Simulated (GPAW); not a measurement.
**How little is enough? Convergence of the optics of GaP**

Numerical settings are varied one series at a time, to find where the response of GaP stops changing and what that costs.

Calculated with GPAW 26.7.0; DFT, PBE, plane-wave PAW (GPAW data sets), scalar-relativistic, RPA, optical limit.

This is a report of a sequence of runs, with most program output left out.

**1. The structure**

Symmetry: F-43m, No. 216, cubic system. The conventional cell has a = 5.451 Å, b = 5.451 Å, c = 5.451 Å, α = 90.00°, β = 90.00°, γ = 90.00°. Nearest to Ga lie 4 P at 2.36 Å. Nearest to P lie 4 Ga at 2.36 Å. Farther neighbours are not listed.

Structure file:

```cif
data_structure
_symmetry_space_group_name_H-M 'F-43m'
_symmetry_Int_Tables_number 216
_cell_length_a 5.4505
_cell_length_b 5.4505
_cell_length_c 5.4505
_cell_angle_alpha 90.000
_cell_angle_beta 90.000
_cell_angle_gamma 90.000
_cell_volume 161.92
loop_
_atom_site_label
_atom_site_type_symbol
_atom_site_symmetry_multiplicity
_atom_site_Wyckoff_symbol
_atom_site_fract_x
_atom_site_fract_y
_atom_site_fract_z
_atom_site_occupancy
Ga1 Ga 4 a 0.00000 0.00000 0.00000 1
P1 P 4 c 0.25000 0.25000 0.25000 1
```

**2. Ground state**

The self-consistent density comes first; it also tells whether there is a gap, which decides the occupations and the need for a Drude term.

gs.py reads:

```python
from ase import Atoms
from ase.dft.bandgap import bandgap
from gpaw import GPAW, PW, FermiDirac

atoms = Atoms(['Ga', 'P'],
              cell=[[0.000000000000, 2.725250000000, 2.725250000000],
                    [2.725250000000, 0.000000000000, 2.725250000000],
                    [2.725250000000, 2.725250000000, 0.000000000000]],
              scaled_positions=[[0.000000000000, 0.000000000000, 0.000000000000],
                                [0.750000000000, 0.750000000000, 0.750000000000]],
              pbc=[True, True, True])
atoms.calc = GPAW(mode=PW(500), xc='PBE', kpts={'size': (7, 7, 7), 'gamma': True},
                  occupations=FermiDirac(0.05), maxiter=150, txt='gs.txt')
print('energy (eV)', atoms.get_potential_energy())
print('Fermi level (eV)', atoms.calc.get_fermi_level())
print('valence electrons', atoms.calc.get_number_of_electrons())
print('gap (eV)', bandgap(atoms.calc, output=None)[0])
print('direct gap (eV)', bandgap(atoms.calc, direct=True, output=None)[0])
atoms.calc.write('gs.gpw')
```

Launch:

```console
> OMP_NUM_THREADS=1 python gs.py
```

The job ended after 3.8 s (1 thread of Arm Neoverse V1, shared host; peak memory 0.13 GiB).

There is a gap, 1.61 eV on this mesh (points off the mesh can give less), so no carriers' term is needed.

**3. Bands for the response**

The response needs many more empty bands than the density does.

nscf.py reads:

```python
from ase.dft.bandgap import bandgap
from gpaw import GPAW, FermiDirac

calc = GPAW('gs.gpw').fixed_density(kpts={'size': (11, 11, 11), 'gamma': True}, nbands=44, convergence={'bands': 38},
                                    occupations=FermiDirac(0.001), txt='nscf.txt')
print('gap (eV)', bandgap(calc, output=None)[0])
print('direct gap (eV)', bandgap(calc, direct=True, output=None)[0])
print('top band over the Fermi level (eV)', min(calc.get_eigenvalues(kpt=k)[37] for k in range(len(calc.get_ibz_k_points()))) - calc.get_fermi_level())
calc.write('full.gpw', mode='all')
```

Launch:

```console
> OMP_NUM_THREADS=1 python nscf.py
```

It took 55 s on 1 thread; peak memory 0.18 GiB.

**4. Dielectric function, RPA**

Transitions between filled and empty bands, summed over the zone, give the optical response, so mesh, band count and broadening shape it.

The induced potential is part of this response.

df.py reads:

```python
from gpaw.response.df import DielectricFunction

df = DielectricFunction('full.gpw', frequencies={'type': 'nonlinear', 'domega0': 0.03, 'omega2': 8},
                        ecut=60,
                        eta=0.15,
                        nbands=38,
                        txt='df.txt')
for direction in ['x']:
    df.get_dielectric_function(xc='RPA', direction=direction, filename=f'df_{direction}.csv')
```

Launch:

```console
> OMP_NUM_THREADS=1 python df.py
```

It took 5.6 s on 1 thread; peak memory 0.25 GiB.

The Im ε, E ∥ x has structure finer than the step of the table below, so its rows give means over 0.5 eV, whole bins alone (the curve runs from 0 to 15.0 eV). Peaks (eV: height): 4.47: 25.9, 5.32: 16.8.

Values under the direct gap are tails of Lorentzian lines. Im ε, E ∥ x against photon energy; means over each step:

```
photon energy (eV)  Im ε, E ∥ x
               0.5       0.0834
               1.0        0.197
               1.5        0.478
               2.0         1.25
               2.5         3.91
               3.0         8.52
               3.5         9.81
               4.0         13.2
               4.5         20.6
               5.0         11.8
               5.5         13.7
               6.0         8.21
               6.5         5.53
               7.0         5.02
               7.5         4.00
               8.0         2.86
               8.5         2.53
               9.0         1.95
               9.5         2.08
              10.0         1.64
              10.5         1.44
              11.0         1.23
              11.5        0.928
              12.0        0.889
              12.5        0.682
              13.0        0.646
              13.5        0.548
              14.0        0.471
              14.5        0.419
```

**5. K-mesh of the sum at mesh points**

A plain sum over mesh points converges slowly, because sharp features of the joint density of states are sampled at few places.

Changes to df.py since step 4:

```diff
@@ -5,3 +5,3 @@
                         eta=0.15,
-                        nbands=38,
+                        nbands=26,
                         txt='df.txt')
```

Each run of this series follows a band step on its own mesh, and only the first axis is run.

```
k-mesh of the sum at mesh points  electronic dielectric constant ε∞, mean over x, y and z (by symmetry where fewer were run)  against the last (%)  curve against the last (%)   time  memory (GiB)
                           4×4×4                                                                                       17.11                +78.65                        81.3  7.2 s          0.24
                           6×6×6                                                                                       11.66                +21.77                        43.5   11 s          0.24
                           8×8×8                                                                                       10.14                 +5.94                        23.6   17 s          0.24
                        11×11×11                                                                                       9.575                 +0.00                         0.0   61 s          0.25
```

The curve's departure is the area between Im ε of a run and of the last, over the area under the last, as far as both reach. Times are for 1 thread of Arm Neoverse V1, shared host, the bands' step included.

The Im ε has structure finer than the step of the table below, so its rows give means over 0.5 eV, whole bins alone (the curve runs from 0 to 15.0 eV). Peaks (eV: height): 4×4×4 1.91: 16.2, 2.90: 60.7, 4.56: 58.0, 5.51: 17.9; 8×8×8 2.86: 16.8, 4.47: 26.6, 6.02: 13.8; 11×11×11 4.47: 25.9, 5.32: 16.8.

The runs together. Im ε against photon energy; means over each step:

```
photon energy (eV)  4×4×4  8×8×8  11×11×11
               0.5  0.287  0.102    0.0834
               1.0  0.795  0.251     0.197
               1.5   3.26  0.731     0.478
               2.0   10.8   2.04      1.25
               2.5   12.4   5.31      3.91
               3.0   36.9   10.8      8.52
               3.5   7.83   8.47      9.81
               4.0   15.5   16.1      13.2
               4.5   39.8   21.2      20.6
               5.0   11.0   8.94      11.8
               5.5   13.4   8.92      13.7
               6.0   8.50   12.1      8.21
               6.5   2.06   7.45      5.53
               7.0   2.06   5.17      5.02
               7.5   1.10   3.42      4.00
               8.0   1.30   1.96      2.86
               8.5   2.56   2.01      2.53
               9.0   1.62   2.43      1.95
               9.5   2.94   2.45      2.08
              10.0   4.50   1.79      1.64
              10.5   2.32   1.09      1.44
              11.0  0.935   1.16      1.23
              11.5  0.840   1.19     0.928
              12.0  0.426  0.824     0.889
              12.5  0.605  0.668     0.682
              13.0  0.842  0.657     0.646
              13.5  0.471  0.566     0.548
              14.0  0.830  0.444     0.471
              14.5  0.406  0.428     0.419
```

The last two runs still differ by 5.9 %, so the k-mesh of the sum at mesh points isn't converged to 1 % within this series. The curve still moves by 24 % between the last two runs.

**6. Number of bands**

Each empty band adds transitions at higher energy and a little to the static response.

Changes to df.py since step 5:

```diff
@@ -5,3 +5,3 @@
                         eta=0.15,
-                        nbands=26,
+                        nbands=7,
                         txt='df.txt')
```

The other runs of the series differ from it in this setting alone.

```
number of bands  electronic dielectric constant ε∞, mean over x, y and z (by symmetry where fewer were run)  against the last (%)  main peak (eV)  time  memory (GiB)
        7 bands                                                                                       9.331                 -2.55            4.48  58 s          0.23
        9 bands                                                                                       9.477                 -1.02            4.48  58 s          0.23
       14 bands                                                                                       9.521                 -0.57            4.48  58 s          0.24
       24 bands                                                                                       9.557                 -0.18            4.47  59 s          0.24
       38 bands                                                                                       9.575                 +0.00            4.47  61 s          0.25
```

Times are for 1 thread of Arm Neoverse V1, shared host, the bands' step included.

The runs together. Im ε against photon energy; read off at these points:

```
photon energy (eV)  7 bands  14 bands  38 bands
              0.00        0         0         0
              0.20   0.0313    0.0315    0.0317
              0.40   0.0641    0.0644    0.0647
              0.60   0.0999     0.100     0.101
              0.80    0.141     0.142     0.143
              1.00    0.191     0.192     0.193
              1.20    0.257     0.258     0.260
              1.40    0.355     0.357     0.358
              1.60    0.540     0.542     0.544
              1.80     1.06      1.06      1.06
              2.00     1.25      1.26      1.26
              2.20     1.35      1.35      1.36
              2.40     2.55      2.56      2.57
              2.60     4.90      4.92      4.94
              2.80     8.95      8.98      9.03
              2.86     10.2      10.2      10.2
              3.00     8.30      8.29      8.31
              3.20     7.96      7.97      8.00
              3.40     9.12      9.13      9.18
              3.60     10.1      10.1      10.2
              3.80     12.1      12.1      12.2
              4.00     11.8      11.9      12.1
              4.20     15.8      16.1      16.4
              4.40     23.4      23.8      24.1
              4.47     25.5      25.7      25.9
              4.60     20.0      19.9      19.9
              4.80     10.5      10.6      10.7
              5.00     10.7      10.9      11.1
              5.20     14.0      14.3      14.5
```

From 14 bands on, the result stays within 1 % of the last run, at 97 % of its time.

**7. Local-field cutoff**

This series holds local fields. The dielectric matrix grows with this cutoff, and its cost grows faster.

df.py reads:

```python
from gpaw.response.df import DielectricFunction

df = DielectricFunction('full.gpw', frequencies={'type': 'nonlinear', 'domega0': 0.03, 'omega2': 8},
                        ecut=10,
                        eta=0.15,
                        nbands=38,
                        txt='df.txt')
for direction in ['x']:
    df.get_dielectric_function(xc='RPA', direction=direction, filename=f'df_{direction}.csv')
```

The other runs of the series differ from it in this setting alone.

```
local-field cutoff  electronic dielectric constant ε∞, mean over x, y and z (by symmetry where fewer were run)  against the last (%)  main peak (eV)  curve against the last (%)  time  memory (GiB)
             10 eV                                                                                       10.66                +12.41            4.43                        15.1  59 s           0.2
             20 eV                                                                                       9.973                 +5.17            4.45                         8.4  60 s           0.2
             40 eV                                                                                       9.883                 +4.22            4.45                         7.2  60 s           0.2
             60 eV                                                                                       9.575                 +0.97            4.47                         1.5  61 s          0.25
            100 eV                                                                                       9.492                 +0.09            4.48                         0.1  63 s          0.37
            150 eV                                                                                       9.483                 +0.00            4.48                         0.0  69 s          0.82
```

Times are for 1 thread of Arm Neoverse V1, shared host, the bands' step included.

The Im ε has structure finer than the step of the table below, so its rows give means over 0.5 eV, whole bins alone (the curve runs from 0 to 15.0 eV). Peaks (eV: height): 10 eV 4.42: 30.5, 5.27: 19.6; 60 eV 4.47: 25.9, 5.32: 16.8; 150 eV 4.47: 25.6, 5.32: 16.7.

The runs together. Table of Im ε by photon energy; means over each step:

```
photon energy (eV)   10 eV   60 eV  150 eV
               0.5  0.0945  0.0834  0.0819
               1.0   0.222   0.197   0.194
               1.5   0.525   0.478   0.469
               2.0    1.35    1.25    1.22
               2.5    4.32    3.91    3.82
               3.0    9.37    8.52    8.33
               3.5    11.4    9.81    9.55
               4.0    16.8    13.2    12.9
               4.5    24.0    20.6    20.4
               5.0    14.7    11.8    11.7
               5.5    14.9    13.7    13.8
               6.0    8.54    8.21    8.31
               6.5    6.23    5.53    5.57
               7.0    5.22    5.02    5.06
               7.5    3.84    4.00    4.06
               8.0    2.95    2.86    2.91
               8.5    2.59    2.53    2.58
               9.0    2.00    1.95    1.97
               9.5    2.02    2.08    2.10
              10.0    1.42    1.64    1.66
              10.5    1.31    1.44    1.45
              11.0   0.936    1.23    1.24
              11.5   0.805   0.928   0.935
              12.0   0.717   0.889   0.896
              12.5   0.553   0.682   0.688
              13.0   0.517   0.646   0.652
              13.5   0.434   0.548   0.552
              14.0   0.339   0.471   0.476
              14.5   0.316   0.419   0.423
```

From 60 eV on, the result stays within 1 % of the last run, at 88 % of its time. The whole curve is within 5 % from 60 eV on. The first run holds no local fields at all, since the cutoff lies under the shortest reciprocal vector.

**8. Results**

- k-mesh of the sum at mesh points: not converged (9.575, 61 s)
- number of bands: 14 bands (9.521, 58 s)
- local-field cutoff: 60 eV (9.575, 61 s)

**Reading.** Settings that hold the static response within 1 %: local-field cutoff: 60 eV; number of bands: 14 bands. Not converged here: k-mesh of the sum at mesh points. The static response is most sensitive to the k-mesh of the sum at mesh points, where the cheapest run is off by 78.6 %. For the whole curve within 5 %: local-field cutoff: 60 eV. Converging each setting alone doesn't prove that they hold together. Convergence concerns the numerics only. Excitons and phonon-assisted transitions are missing; PBE gaps are as a rule too small, which pulls the onset down and ε∞ up. The sum runs over mesh points, so small or evenly spaced maxima can still be ripples of the mesh.

[Machine, clock and banner lines and Python warnings are left out of the logs.]

[Logs are printed without paths, hosts, clocks, repeated set-up lines and the standing remarks that a program may print on its own settings, such as how far it seeks lower states.]

[Hosts, paths, dates, database ids (printed as entryN), source tags and the programs' standing remarks are cut or masked in the printed files.]
